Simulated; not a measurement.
**Cu3N: converging an optical spectrum**

Aim: the cheapest settings that give the static response of Cu3N within 1 % of the best run.

Method: DFT, PBE, plane-wave PAW, default files, scalar-relativistic, independent-particle optical response without local fields.

The database entry behind the starting cell differs from later determinations by our own check (0.1 to 0.3 % short, probably kX units), so it need not match the best structure at ambient conditions.

## 1. The structure

The structure is cubic, space group Pm-3m (No. 221). The conventional cell has a = 3.807 Å, b = 3.807 Å, c = 3.807 Å, α = 90.00°, β = 90.00°, γ = 90.00°. Nearest to Cu lie 2 N at 1.90 Å. N has 6 Cu at 1.90 Å nearest. Farther neighbours and most contacts between anions are not listed.

## 2. Ground state and bands

The self-consistent density comes first; it also tells whether there is a gap, which decides the occupations and the need for a Drude term.

File input.yaml:

```yaml
crystal:
  lattice:
    - [3.807, 0.0, 0.0]
    - [0.0, 3.807, 0.0]
    - [0.0, 0.0, 3.807]
  atoms:
    - { symbol: Cu, position: [0.0, 0.0, 0.5] }
    - { symbol: Cu, position: [0.0, 0.5, 0.0] }
    - { symbol: Cu, position: [0.5, 0.0, 0.0] }
    - { symbol: "N", position: [0.0, 0.0, 0.0] }
kpoints:
  mp_grid: { grid: [6, 6, 6] }
  band_path:
    path:
      - [[0.0, 0.0, 0.0], [0.0, 0.5, 0.0], [0.5, 0.5, 0.0], [0.0, 0.0, 0.0], [0.5, 0.5, 0.5], [0.0, 0.5, 0.0]]
      - [[0.5, 0.5, 0.0], [0.5, 0.5, 0.5]]
    npoints: 8
scf:
  occupations: { method: fermi_dirac, width: 0.05 }
  n_extra_bands: 8
hamiltonian:
  xc: pbe
  pseudopotentials: { kind: paw }
output:
  forces: true
  stress: true
  populations: true
  write_bands: true
```

Started as:

```bash
$ dft run input.yaml --threads 4 --pin off --max-ram 8192MiB --backend cpu --events-out ev --progress --plain --runs-dir out
```

The log of the run:

```text
[...]
Crystal: 4 atoms, lattice volume = 55.176 Å³
Basis set: ecut = 420 eV, 1045 PW (Γ), exchange–correlation on 54×54×54 points (8 copies of the dense FFT grid, shifted against one another)
Bands: 39, of which v1, the nominal top of the filled ones, is band 31 counted from 1 (30 counted from 0)
[...]
Space group: Pm-3m (ITA 221), of the structure as read, at distance tolerance 3.8e-5 Å
k-points: 20 of 216
[...]
preconditioner: auto → Resta (q_TF=auto, 2.782 Å⁻¹)  ε∞=9.7  [insulator: Δε(μ)=0.183 eV  Ē_g=10.431 eV  σ=0.050 eV  W_gap=0.72  n_scr=18 (ndim 8)  ℏωp=30.8 eV  f_vac=0.120  D(μ)=0.17/eV (n_scr^D=0)  ε∞_Penn≈9.7]
[...]
SCF 1 converged in 8 iterations: F = -20258.320650 eV  dr2 = 1.30e-8
[...]
SCF converged after 8 iterations
Free energy (F): -20258.320650 eV
[...]
Fermi energy:    11.364173 eV
[...]
```

Wall time 1.6 s (4 threads of Arm Neoverse V1, shared host); peak memory 0.35 GiB.

There is a gap, 0.17 eV on the path, so no carriers' term is needed. The cell is left with a pressure of 2.0 GPa, as it stands unrelaxed at this level.

## 3. Spectrum

The spectrum is a sum over vertical transitions between filled and empty bands at the fixed density, so many empty bands are needed.

input.yaml, the sections that differ from step 2:

```yaml
kpoints:
  mp_grid: { grid: [6, 6, 6] }
scf:
  occupations: { method: gaussian, width: 0.02 }
output:
  optics:
    e_range: [0, 15]
    de: 0.05
    sigma: 0.15
    nscf_kmesh: { grid: [10, 10, 10] }
    bands: { spectra_wanted_up_to: 15 }
# crystal, hamiltonian: as in step 2
```

The log of the run:

```text
[...]
Crystal: 4 atoms, lattice volume = 55.176 Å³
Basis set: ecut = 420 eV, 1045 PW (Γ)
Bands: 38, of which v1, the nominal top of the filled ones, is band 31 counted from 1 (30 counted from 0)
[...]
k-points: 20 of 216
[...]
SCF 1 converged in 11 iterations: F = -20258.320119 eV  dr2 = 2.79e-12
[...]
SCF converged after 11 iterations
Free energy (F): -20258.320119 eV
[...]
Fermi energy:    11.364330 eV
[...]
(head of the table of spectra)
# eps_inf(xx yy zz) = 14.687898 14.687898 14.687898
# eps_inf_bands = all
# eps_inf_summed_bands(xx yy zz) = 14.511812 14.511812 14.511812
# eps_inf_completed(xx yy zz) = 14.687898 14.687898 14.687898
# k_sum = mesh_cells
# eps2_relative_error = 0.0006
# eps_inf_relative_error = 0.0037
# f_sum_n_eff(xx yy zz) = 16.515133 16.515133 16.515133 of n_electrons = 62.000000
# f_sum_n_eff_momentum_only(xx yy zz) = 11.262574 11.262574 11.262574
# n_bands = 55
# n_bands_set_by = photon_energy
# valid_up_to_ev = 23.933127
# evaluated_top_ev = 143.500000
# all_electron_strengths = true
# band_completion = completed
# lanczos_steps = 8
# wanted_up_to_ev = 15.000000
# change_inside_cells = 0.0002 (estimated)
```

It took 25 s on 4 threads; peak memory 1.2 GiB.

The Im ε, any direction has structure finer than the step of the table below, so its rows give means over 0.5 eV, whole bins alone (the curve runs from 0 to 15 eV). Peaks (eV: height): 1.45: 17.5, 3.30: 10.6.

Im ε, any direction against photon energy; means over each step:

```tsv
photon energy (eV)	Im ε, any direction
0.5	0.383
1.0	6.46
1.5	15.5
2.0	10.6
2.5	7.82
3.0	8.59
3.5	8.76
4.0	6.71
4.5	5.09
5.0	4.74
5.5	5.00
6.0	4.99
6.5	4.74
7.0	3.84
7.5	3.41
8.0	3.03
8.5	3.47
9.0	3.59
9.5	3.33
10.0	2.80
10.5	2.58
11.0	1.66
11.5	1.53
12.0	1.64
12.5	1.88
13.0	1.56
13.5	1.31
14.0	1.19
14.5	1.13
```

## 4. K-mesh of the sum at mesh points

A plain sum over mesh points converges slowly, because sharp features of the joint density of states are sampled at few places.

input.yaml, as its differences from that of step 3:

```diff
@@ -22,3 +22,4 @@
     sigma: 0.15
-    nscf_kmesh: { grid: [10, 10, 10] }
+    nscf_kmesh: { grid: [4, 4, 4] }
+    kdotp_interpolation: "off"
     bands: { spectra_wanted_up_to: 15 }
```

The other runs of the series differ from it in this setting alone.

```tsv
k-mesh of the sum at mesh points	electronic dielectric constant ε∞, mean over x, y and z (by symmetry where fewer were run)	against the last (%)	curve against the last (%)	time	memory (GiB)
4×4×4	47.17	+216.00	129.2	3.8 s	0.35
5×5×5	10.51	-29.62	62.5	3.7 s	0.34
6×6×6	24.34	+63.07	56.5	5.3 s	0.39
9×9×9	12.95	-13.25	19.3	8.2 s	0.45
12×12×12	15.54	+4.10	22.5	17 s	0.66
16×16×16	14.93	+0.00	0.0	31 s	1
```

The curve's departure is the area between Im ε of a run and of the last, over the area under the last, as far as both reach. Times are for 4 threads of Arm Neoverse V1, shared host.

The Im ε has structure finer than the step of the table below, so its rows give means over 0.5 eV, whole bins alone (the curve runs from 0 to 15 eV). Peaks (eV: height): 4×4×4 0.75: 101, 1.30: 120, 3.35: 22.8; 9×9×9 1.65: 27.6, 3.15: 10.9, 3.80: 10.3; 16×16×16 1.65: 20.4, 2.25: 11.4, 3.10: 10.9.

The runs together. Table of Im ε by photon energy; means over each step:

```tsv
photon energy (eV)	4×4×4	9×9×9	16×16×16
0.5	25.0	1.8e-4	0.501
1.0	53.6	1.74	7.48
1.5	44.6	16.4	15.7
2.0	0.00225	10.6	9.40
2.5	1.72	7.22	8.28
3.0	6.30	9.13	8.76
3.5	16.3	7.83	8.61
4.0	2.59	7.33	6.76
4.5	6.64	4.78	4.93
5.0	5.23	4.90	4.86
5.5	4.80	5.04	4.96
6.0	5.95	4.75	4.91
6.5	4.01	4.79	4.77
7.0	4.19	3.98	3.88
7.5	1.90	3.34	3.35
8.0	2.76	3.08	3.08
8.5	4.49	3.43	3.49
9.0	3.59	3.58	3.54
9.5	3.45	3.38	3.35
10.0	2.76	2.83	2.80
10.5	1.95	2.46	2.59
11.0	2.45	1.69	1.64
11.5	1.83	1.47	1.55
12.0	1.15	1.84	1.57
12.5	2.24	1.78	1.94
13.0	1.13	1.42	1.55
13.5	1.10	1.49	1.31
14.0	1.45	1.15	1.16
14.5	0.799	1.04	1.15
```

The last two runs still differ by 4.1 %, so the k-mesh of the sum at mesh points isn't converged to 1 % within this series. The curve still moves by 22 % between the last two runs.

## 5. K-mesh with k·p interpolation

Interpolation inside the mesh's cells should converge on much coarser meshes.

input.yaml, as its differences from that of step 4:

```diff
@@ -23,3 +23,2 @@
     nscf_kmesh: { grid: [4, 4, 4] }
-    kdotp_interpolation: "off"
     bands: { spectra_wanted_up_to: 15 }
```

The other runs of the series differ from it in this setting alone.

```tsv
k-mesh with k·p interpolation	electronic dielectric constant ε∞, mean over x, y and z (by symmetry where fewer were run)	against the last (%)	main peak (eV)	curve against the last (%)	time	memory (GiB)
4×4×4	14.71	+0.14	1.43	0.2	9.6 s	0.7
6×6×6	14.7	+0.07	1.43	0.1	12 s	0.75
10×10×10	14.69	+0.01	1.43	0.0	25 s	1.2
12×12×12	14.69	+0.00	1.43	0.0	33 s	1.4
```

Times are for 4 threads of Arm Neoverse V1, shared host.

The Im ε has structure finer than the step of the table below, so its rows give means over 0.5 eV, whole bins alone (the curve runs from 0 to 15 eV). Peaks (eV: height): 4×4×4 1.45: 17.4, 3.30: 10.6; 10×10×10 1.45: 17.5, 3.30: 10.6; 12×12×12 1.45: 17.4, 3.30: 10.6.

The runs together. Table of Im ε by photon energy; means over each step:

```tsv
photon energy (eV)	4×4×4	10×10×10	12×12×12
0.5	0.386	0.383	0.381
1.0	6.45	6.46	6.46
1.5	15.5	15.5	15.5
2.0	10.6	10.6	10.6
2.5	7.88	7.82	7.82
3.0	8.61	8.59	8.59
3.5	8.77	8.76	8.76
4.0	6.73	6.71	6.71
4.5	5.11	5.09	5.09
5.0	4.75	4.74	4.74
5.5	5.01	5.00	5.00
6.0	5.00	4.99	4.99
6.5	4.75	4.74	4.74
7.0	3.85	3.84	3.84
7.5	3.42	3.41	3.41
8.0	3.03	3.03	3.03
8.5	3.48	3.47	3.47
9.0	3.59	3.59	3.59
9.5	3.34	3.33	3.33
10.0	2.81	2.80	2.80
10.5	2.59	2.58	2.58
11.0	1.66	1.66	1.66
11.5	1.53	1.53	1.53
12.0	1.64	1.64	1.64
12.5	1.88	1.88	1.88
13.0	1.57	1.56	1.56
13.5	1.31	1.31	1.31
14.0	1.19	1.19	1.19
14.5	1.14	1.13	1.13
```

Even the cheapest run, 4×4×4, lies within 1 % of the last. The whole curve is within 5 % from 4×4×4 on.

## 6. Number of bands

Each empty band adds transitions at higher energy and a little to the static response.

input.yaml, as its differences from that of step 5:

```diff
@@ -22,3 +22,3 @@
     sigma: 0.15
-    nscf_kmesh: { grid: [4, 4, 4] }
-    bands: { spectra_wanted_up_to: 15 }
+    nscf_kmesh: { grid: [10, 10, 10] }
+    bands: { spectra_wanted_up_to: 6 }
```

The other runs of the series differ from it in this setting alone.

```tsv
number of bands	ε∞ from the summed bands alone	against the last (%)	main peak (eV)	time	memory (GiB)
41 bands	14.29	-2.35	1.43	22 s	1.1
47 bands	14.43	-1.41	1.43	22 s	1.1
55 bands	14.51	-0.82	1.43	25 s	1.2
73 bands	14.59	-0.31	1.43	28 s	1.2
99 bands	14.63	+0.00	1.43	36 s	1.4
```

Times are for 4 threads of Arm Neoverse V1, shared host.

The runs together. The Im ε, 41 bands = 55 bands = 99 bands by photon energy; read off at these points:

```tsv
photon energy (eV)	Im ε, 41 bands = 55 bands = 99 bands
0.250	0
0.500	0.0365
0.750	2.35
1.000	6.13
1.250	12.4
1.450	17.5
1.500	17.0
1.750	13.1
2.000	10.5
2.250	8.76
2.500	7.68
2.750	7.33
3.000	8.29
3.250	10.6
3.300	10.6
3.500	8.60
3.750	7.20
4.000	6.82
4.250	5.81
4.500	5.06
4.750	4.49
5.000	4.80
5.250	4.87
5.500	4.86
5.750	5.46
6.000	4.74
6.250	5.08
6.500	4.79
6.750	4.15
7.000	3.73
7.250	3.77
```

From 55 bands on, the result stays within 1 % of the last run, at 69 % of its time. With the program's estimate for the higher bands added, the runs give 14.69 to 14.69, so the estimate removes most of this error.

## 7. Basis size

The basis has to describe filled and empty states alike.

input.yaml, as its differences from that of step 6:

```diff
@@ -17,2 +17,4 @@
   pseudopotentials: { kind: paw }
+basis:
+  ecutwfc: 230.0
 output:
@@ -23,2 +25,2 @@
     nscf_kmesh: { grid: [10, 10, 10] }
-    bands: { spectra_wanted_up_to: 6 }
+    bands: { spectra_wanted_up_to: 15 }
```

The other runs of the series differ from it in this setting alone.

```tsv
basis size	electronic dielectric constant ε∞, mean over x, y and z (by symmetry where fewer were run)	against the last (%)	main peak (eV)	curve against the last (%)	time	memory (GiB)
230 eV	10.49	-28.58	1.84	22.3	17 s	1.1
290 eV	13.64	-7.12	1.51	5.0	19 s	1.1
360 eV	14.66	-0.18	1.44	0.2	21 s	1.2
420 eV	14.69	+0.02	1.43	0.0	25 s	1.2
520 eV	14.68	-0.01	1.43	0.0	30 s	1.2
670 eV	14.68	+0.00	1.43	0.0	39 s	1.2
```

Times are for 4 threads of Arm Neoverse V1, shared host.

From 360 eV on, the result stays within 1 % of the last run, at 55 % of its time. The whole curve is within 5 % from 290 eV on.

## 8. Summary of results

```
k-mesh of the sum at mesh points : not converged (14.93, 31 s)
k-mesh with k·p interpolation    : 4×4×4 (14.71, 9.6 s)
number of bands                  : 55 bands (14.51, 25 s)
basis size                       : 360 eV (14.66, 21 s)
```

**Reading.** Settings that hold the static response within 1 %: basis size: 360 eV; number of bands (summed bands alone): 55 bands; k-mesh with k·p interpolation: 4×4×4. Not converged here: k-mesh of the sum at mesh points. The static response is most sensitive to the k-mesh of the sum at mesh points, where the cheapest run is off by 216.0 %. For the whole curve within 5 %: k-mesh with k·p interpolation: 4×4×4; basis size: 290 eV. Converging each setting alone doesn't prove that they hold together. Convergence concerns the numerics only. Excitons and phonon-assisted transitions are missing, and so are local fields; PBE gaps are as a rule too small, which pulls the onset down and ε∞ up. In the base run ε includes the program's bounded estimate of what the bands above those summed add.

[Logs are printed without paths, hosts, clocks, repeated set-up lines and the standing remarks that a program may print on its own settings, such as how far it seeks lower states.]

[Hosts, paths, dates, database ids (printed as entryN), source tags and the programs' standing remarks are cut or masked in the printed files.]
